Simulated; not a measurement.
# SrLiH3 (Pm-3m): a soft mode frozen in, part 3 of 3

Wanted: the energy along a soft mode of SrLiH3 (Pm-3m) and the structure at the end.

DFT PBEsol, scalar-relativistic, plane waves, PAW.

So far. Step 5 (Energy along the mode, all amplitudes (two of the runs …): The lowest of the steps tried is the last one, at 0.6 Å, 102 meV/atom below the parent; the bottom of the well need not coincide with a step. Step 7 (The new phase in its own primitive cell): The largest force component left is 0.094 meV/Å and the pressure is 0.001 GPa, within the tolerances set. The cell now holds 15.94 Å³/atom. The relaxed cell has a = 5.705, c = 16.969 Å (conventional setting).

### 8. Modes of the new phase

A relaxed structure may still be a saddle point, so its zone-centre modes are computed. The response to a homogeneous field gives the Born charges and the dielectric tensor.

Input file input.yaml:

```yaml
crystal:
  lattice:
    - [2.8525825712, 1.6469393154, 5.6564714745]
    - [-2.8525825712, 1.6469393154, 5.6564714745]
    - [0.0, -3.2938786307, 5.6564714745]
  atoms:
    - { symbol: Li, position: [0.75, 0.75, 0.75] }
    - { symbol: Li, position: [0.25, 0.25, 0.25] }
    - { symbol: Sr, position: [0.5, 0.5, 0.5] }
    - { symbol: Sr, position: [0.0, 0.0, 0.0] }
    - { symbol: H, position: [0.25, 0.9363188023, 0.5636811977] }
    - { symbol: H, position: [0.75, 0.0636811977, 0.4363188023] }
    - { symbol: H, position: [0.0636811977, 0.4363188023, 0.75] }
    - { symbol: H, position: [0.9363188023, 0.5636811977, 0.25] }
    - { symbol: H, position: [0.4363188023, 0.75, 0.0636811977] }
    - { symbol: H, position: [0.5636811977, 0.25, 0.9363188023] }
kpoints:
  mp_grid: { grid: [6, 6, 6] }
hamiltonian:
  xc: pbesol
scf:
  occupations: { method: fixed }
output:
  eigenvalues: true
phonons:
  method: dfpt
  dielectric: true
  rigid_motions: translations
```

Run with:

```console
dft run input.yaml --threads 4 --pin off --max-ram 7168MiB --backend cpu --events-out ev --progress --plain --runs-dir out
```

Numbers of over 12 decimals in the logs are rounded to 6 here.

The log of the run:

```text
[...]
Crystal: 10 atoms, lattice volume = 159.446 Å³
Basis set: ecut = 420 eV, 3121 PW (Γ), exchange–correlation on 96×96×96 points (8 copies of the dense FFT grid, shifted against one another)
Bands: 26, of which v1, the nominal top of the filled ones, is band 16 counted from 1 (15 counted from 0)
Symmetry: 12 space group operations
k-points: 112 of 216 (irreducible under 1 space group operation, time reversal used)
[...]
SCF iter   1: F=—  HF=-7487.771819 eV  |F-HF|=—  |Δ(HF+E_count)|=         —  Δρ=6.83e-3  dr2=6.63e-2  ethr=1.77e-3  ⟨swp⟩=5.0  Hψ=13318  notcnv=0  defer=645
[...]
SCF iter   8: F=-7487.750492 eV  HF=-7487.750492 eV  |F-HF|=2.82e-11  |Δ(HF+E_count)|=  4.54e-10  Δρ=2.62e-7  dr2=8.15e-11  ethr=1.00e-12  ⟨swp⟩=18.3  Hψ=25573  notcnv=0
SCF 1 converged in 8 iterations: F = -7487.750492 eV  dr2 = 8.15e-11
[...]
NSCF: frozen V_eff on 6 k-points
DFPT response loops at Γ: preconditioner auto → Resta (q_TF=auto, 2.088 Å⁻¹)  ε∞=5.5 (no band partly filled); β = 1.00, the filter's whole step (`scf.mixing.beta` (0.50) is not read by the response loops at its default; to damp them type it under 1.00, their step now; it binds the ground state too); Broyden in place of MSR1
── the response to a field inside a basis, on 6×6×6 k-points: an SCF that follows is theirs, and a resumed run solves both again ──
Bands: 17, of which v1, the nominal top of the filled ones, is band 16 counted from 1 (15 counted from 0)
k-points: 28 of 216
[...]
Eigensolver: Dense (28 Hₖ)
SCF iter   1: F=—  HF=-7487.745289 eV  |F-HF|=—  |Δ(HF+E_count)|=         —  Δρ=1.23e-4  dr2=7.53e-6  ethr=1.00e-1
[...]
SCF iter   3: F=-7487.745296 eV  HF=-7487.745295 eV  |F-HF|=6.61e-8  |Δ(HF+E_count)|=   2.29e-6  Δρ=6.81e-6  dr2=8.50e-8  ethr=6.39e-9
SCF 1 converged in 3 iterations: F = -7487.745296 eV  dr2 = 8.50e-8
[...]
SCF converged after 8 iterations
Free energy (F): -7487.750492 eV
[...]
Internal energy: -7487.750492 eV  (E = F + TS)
E sigma→0 (E₀):  -7487.750492 eV
Fermi energy:    1.528523 eV
[...]
--- Band table (eV; the first three rows and the last of 112) ---
  k-point 0: bands = [... 12 lower, 0.0461, 0.8900, 1.5285, 1.5285, 3.5120, 4.6832, 4.6832, 7.5273, ... 6 higher]
  k-point 1: bands = [... 12 lower, 0.1098, 0.8458, 1.2635, 1.3351, 3.7497, 4.7966, 4.9207, 6.9635, ... 6 higher]
  k-point 2: bands = [... 12 lower, 0.2782, 0.7100, 0.7610, 0.9533, 4.2900, 4.8833, 5.3960, 6.5967, ... 6 higher]
  k-point 111: bands = [... 12 lower, 0.6911, 0.6911, 0.6911, 0.6911, 5.7366, 5.7366, 5.7366, 5.7366, ... 6 higher]
--- Phonons (Γ-DFPT): 6 representative perturbations + reference, on 112 of 216 k-points (Σ response iterations 18) ---
  k mesh reduced under 1 symmetry operation, with k and −k counted as one. Each operation leaves every solved perturbation unchanged. A smaller set is not considered because the run solves the response to a homogeneous field
  ASR residual: 1.371e-4 → 0.000e0 eV/Å²; symmetrization residual: 4.022e-6 eV/Å²
  ASR residual per site (eV/Å²): 3.44e-5 3.44e-5 1.37e-4 1.37e-4 5.74e-5 5.74e-5 5.80e-5 5.80e-5 5.74e-5 5.74e-5
  Γ frequencies (cm⁻¹): -267.68 -235.05 -235.05 -78.03 0.00 0.00 0.00 121.42 121.42 134.52 193.45 240.46 240.46 303.89 303.89 502.30 502.30 595.03 887.77 904.02 904.02 959.42 959.42 1010.86 1014.08 1014.08 1022.38 1030.36 1030.36 1057.59
  ε∞ (high-frequency dielectric tensor):
        3.337987     0.000000     0.000000
        0.000000     3.337987     0.000000
        0.000000     0.000000     3.551366
  softest optical mode at Γ: -267.68 cm⁻¹; the repairs (sum rule, projections) moved no ω² at Γ by more than (7.02 cm⁻¹)²
  Born effective charges Z* (e; rows j = field, columns β = displacement):
    site 0:
         0.76570    0.00000   -0.00000
         0.00000    0.76570    0.00000
         0.00000    0.00000    0.89743
    site 1:
         0.76570    0.00000   -0.00000
         0.00000    0.76570    0.00000
         0.00000    0.00000    0.89743
    site 2:
         2.07621   -0.04052    0.00000
         0.04052    2.07621   -0.00000
        -0.00000   -0.00000    2.03473
    site 3:
         2.07621    0.04052   -0.00000
        -0.04052    2.07621   -0.00000
         0.00000   -0.00000    2.03473
    site 4:
        -0.96757   -0.03509    0.04850
        -0.03509   -0.92704    0.02800
         0.05621    0.03245   -0.97739
    site 5:
        -0.96757   -0.03509    0.04850
        -0.03509   -0.92704    0.02800
         0.05621    0.03245   -0.97739
    site 6:
        -0.90678    0.00000   -0.00000
         0.00000   -0.98783   -0.05601
         0.00000   -0.06490   -0.97739
    site 7:
        -0.90678    0.00000   -0.00000
         0.00000   -0.98783   -0.05601
         0.00000   -0.06490   -0.97739
    site 8:
        -0.96757    0.03509   -0.04850
         0.03509   -0.92704    0.02800
        -0.05621    0.03245   -0.97739
    site 9:
        -0.96757    0.03509   -0.04850
         0.03509   -0.92704    0.02800
        -0.05621    0.03245   -0.97739
  Z* charge neutrality: 3.065e-3 e pre-enforcement
  solved inside a basis spanned on kpoints, on 6×6×6 k-points, its susceptibility summed on 10×10×10: ε∞ is read to err by 8.7e-3, Z* by 1.1e-2 e (field_mesh: kpoints solves on kpoints); Z* is corrected for what the basis lacks
  optical modes at Γ without the LO–TO term, one row a degenerate level:
      ω (cm⁻¹)  modes    IR ((D/Å)²/amu)
       -267.68      1            73.7432
       -235.05      2            53.7903
        -78.03      1             0.0000
        121.42      2             1.0064
        134.52      1             0.0000
        193.45      1             2.0200
        240.46      2             0.0000
[...]
optical modes at Γ + LO–TO along q̂ = [1.0000, 0.0000, 0.0000]:
      ω (cm⁻¹)  modes    IR ((D/Å)²/amu)
[...]
optical modes at Γ + LO–TO along q̂ = [0.0000, 1.0000, 0.0000]:
      ω (cm⁻¹)  modes    IR ((D/Å)²/amu)
[...]
optical modes at Γ + LO–TO along q̂ = [0.0000, 0.0000, 1.0000]:
      ω (cm⁻¹)  modes    IR ((D/Å)²/amu)
[...]
303.89      2             0.8170
        377.27      1            36.2141
        502.30      2             0.0000
        595.03      1             0.0000
        904.02      2           179.9922
        959.42      2             0.0000
       1010.86      1             0.0000
       1014.08      2            24.0828
       1022.38      1             0.0000
       1030.36      2             0.0000
       1050.91      1           102.1080
       1057.59      1             0.0000
```

The job ended after 1.9 min (4 threads of AMD EPYC 9R45, shared host; peak memory 1.9 GiB; 4.2 min of CPU time).

This step gave:

| Item | Value |
| --- | --- |
| sum-rule residual before enforcement | 1.37e-4 eV/Å² |
| miss of the charge sum rule | 0.003065 e |
| estimated error of the dielectric tensor | 0.008722 |
| estimated error of the Born charges | 0.01137 e |
| point group | -3m |
| highest optical mode at the zone centre (no LO-TO term) | 1058 cm⁻¹ |
| lowest optical zone-centre mode | -267.7 cm⁻¹ |
| mean high-frequency dielectric constant | 3.409 |
| largest Born charge (third of the trace) | 2.062 e |
| top of the zone-centre spectrum with the field | 1142 cm⁻¹ |

Without the LO-TO term. Patterns of degenerate modes are one choice out of their space. Modes at Γ, with each element's share of the kinetic energy (negative means imaginary):

```tsv
mode	frequency (cm⁻¹)	symmetry	Li %	Sr %	H %
1	-267.7	A2u	14	0	86
2	-235.1	Eu	1	3	96
3	-235.1	Eu	1	3	96
4	-78.0	A2g	94	0	6
5	0.0	acoustic	7	90	3
6	0.0	acoustic	7	90	3
7	0.0	acoustic	7	90	3
8	121.4	Eu	0	98	2
9	121.4	Eu	0	98	2
10	134.5	A1u	0	100	0
11	193.4	A2u	79	9	12
12	240.5	Eg	69	0	31
13	240.5	Eg	69	0	31
14	303.9	Eu	81	8	10
15	303.9	Eu	81	8	10
16	502.3	Eg	23	0	77
17	502.3	Eg	23	0	77
18	595.0	A2g	6	0	94
19	887.8	A2u	0	1	99
20	904.0	Eu	5	1	94
21	904.0	Eu	5	1	94
22	959.4	Eg	2	0	98
23	959.4	Eg	2	0	98
24	1010.9	A1g	0	0	100
25	1014.1	Eu	5	0	94
26	1014.1	Eu	5	0	94
27	1022.4	A1u	0	0	100
28	1030.4	Eg	6	0	94
29	1030.4	Eg	6	0	94
30	1057.6	A2g	0	0	100
```

Displacements in mode 1 (-267.7 cm⁻¹), the largest set to 1:
```
Li1  0.00  0.00 -0.35
Li2  0.00  0.00 -0.35
Sr3  0.00  0.00 -0.01
Sr4  0.00  0.00 -0.01
H5   0.73  0.42  1.00
H6   0.73  0.42  1.00
H7   0.00 -0.84  1.00
H8   0.00 -0.84  1.00
H9  -0.73  0.42  1.00
H10 -0.73  0.42  1.00
```

Displacements in mode 26 (1014.1 cm⁻¹), the largest set to 1:
```
Li1 -0.01 -0.19  0.00
Li2 -0.01 -0.19  0.00
Sr3  0.01  0.00  0.00
Sr4 -0.01  0.00  0.00
H5  -0.97  0.92  0.26
H6  -0.97  0.92  0.26
H7   0.06 -0.70 -0.49
H8   0.06 -0.70 -0.49
H9   0.95  1.00  0.23
H10  0.95  1.00  0.23
```

Optical modes at the zone centre, without and with the macroscopic field of the longitudinal modes; each column is sorted by frequency, so a row need not hold one and the same mode. Modes with and without the field, by row:

```tsv
rank among optical modes	no field (cm⁻¹)	q along (1, 0, 0) (cm⁻¹)	q along (0, 0, 1) (cm⁻¹)
1	-267.7	-267.7	-235.1
2	-235.1	-235.1	-235.1
3	-235.1	-78	-78
4	-78	79.5	121.4
5	121.4	121.4	121.4
6	121.4	134.5	134.5
7	134.5	159.2	178.5
8	193.4	193.4	240.5
9	240.5	240.5	240.5
10	240.5	240.5	303.9
11	303.9	303.9	303.9
12	303.9	307.2	377.3
13	502.3	502.3	502.3
14	502.3	502.3	502.3
15	595	595	595
16	887.8	887.8	904
17	904	904	904
18	904	959.4	959.4
19	959.4	959.4	959.4
20	959.4	994.3	1011
21	1011	1011	1014
22	1014	1014	1014
23	1014	1022	1022
24	1022	1030	1030
25	1030	1030	1030
26	1030	1058	1051
27	1058	1142	1058
```

Born charge (rows field, columns displacement) (e), principal values of the symmetric part by kind of site:

```tsv
atom	atoms with these values	low	middle	high	mean
Li1	2	0.77	0.77	0.90	0.81
Sr3	2	2.03	2.08	2.08	2.06
H5	6	-1.04	-0.92	-0.91	-0.96
```

In full for H5:

```
-0.97 -0.04  0.05
-0.04 -0.93  0.03
 0.06  0.03 -0.98
```

High-frequency dielectric tensor:

```
3.34 0.00 0.00
0.00 3.34 0.00
0.00 0.00 3.55
```

Transverse modes; imaginary modes are left out. Infrared lines, with heights relative to the strongest:

```tsv
position (cm⁻¹)	label	relative intensity
121	Eu	0.6
134	A1u	0.0
194	A2u	1.1
240	Eg	0.0
304	Eu	0.5
502	Eg	0.0
595	A2g	0.0
888	A2u	35
904	Eu	100
959	Eg	0.0
1011	A1g	0.0
1014	Eu	13
1022	A1u	0.0
1030	Eg	0.0
1058	A2g	0.0
```

Before it was imposed, the acoustic sum rule was missed by 1.4e-4 eV/Å² and the charge sum rule by 0.0031 e. Small misses are needed for a sound result but don't prove that mesh and cutoff are converged. The lowest optical mode is imaginary, 267.7i cm⁻¹, so the energy falls along it.

### 9. Outcome

| Quantity | Value |
| --- | --- |
| unstable mode of the parent | q = (-0.5, -0.5, -0.5), 560i cm⁻¹ |
| depth at the lowest point sampled | 102 meV/atom |
| largest atomic shift at that point | 0.6 Å |
| space group reached (within 0.01 Å) | R-3c |
| energy gained over the parent (first relaxation, on the mesh of the frozen mode) | 312 meV/atom |
| volume per atom, phase reached | 15.9 Å³ |
| gap on the k-mesh, phase reached | 1.98 eV |
| lowest optical zone-centre mode, phase reached | -268 cm⁻¹ |
| highest optical mode at the zone centre (no LO-TO term), phase reached | 1058 cm⁻¹ |

In words: Along this mode the structure falls into R-3c, 312 meV/atom below the parent. At the parent's cell the well is 102.5 meV/atom deep on the steps tried, with its lowest point at a shift of 0.6 Å. That is the last step tried, so the steps alone don't bracket the bottom of the well. Relaxing atoms and cell changes the gain by +209.33 meV/atom against the lowest step (energies at zero smearing). Most of the total comes from this relaxation. The new phase still has an imaginary mode at the zone centre of its cell, so it is a saddle point on the way to a lower structure. Of the 4 patterns followed to their end from this parent, this one reaches the lowest energy. Each path keeps the symmetry of its pattern, so a lower phase may lie along a pattern not tried.

[Logs are printed without paths, hosts, clocks, repeated set-up lines and the standing remarks that a program may print on its own settings, such as how far it seeks lower states.]

[Hosts, paths, dates, database ids (printed as entryN), source tags and the programs' standing remarks are cut or masked in the printed files.]
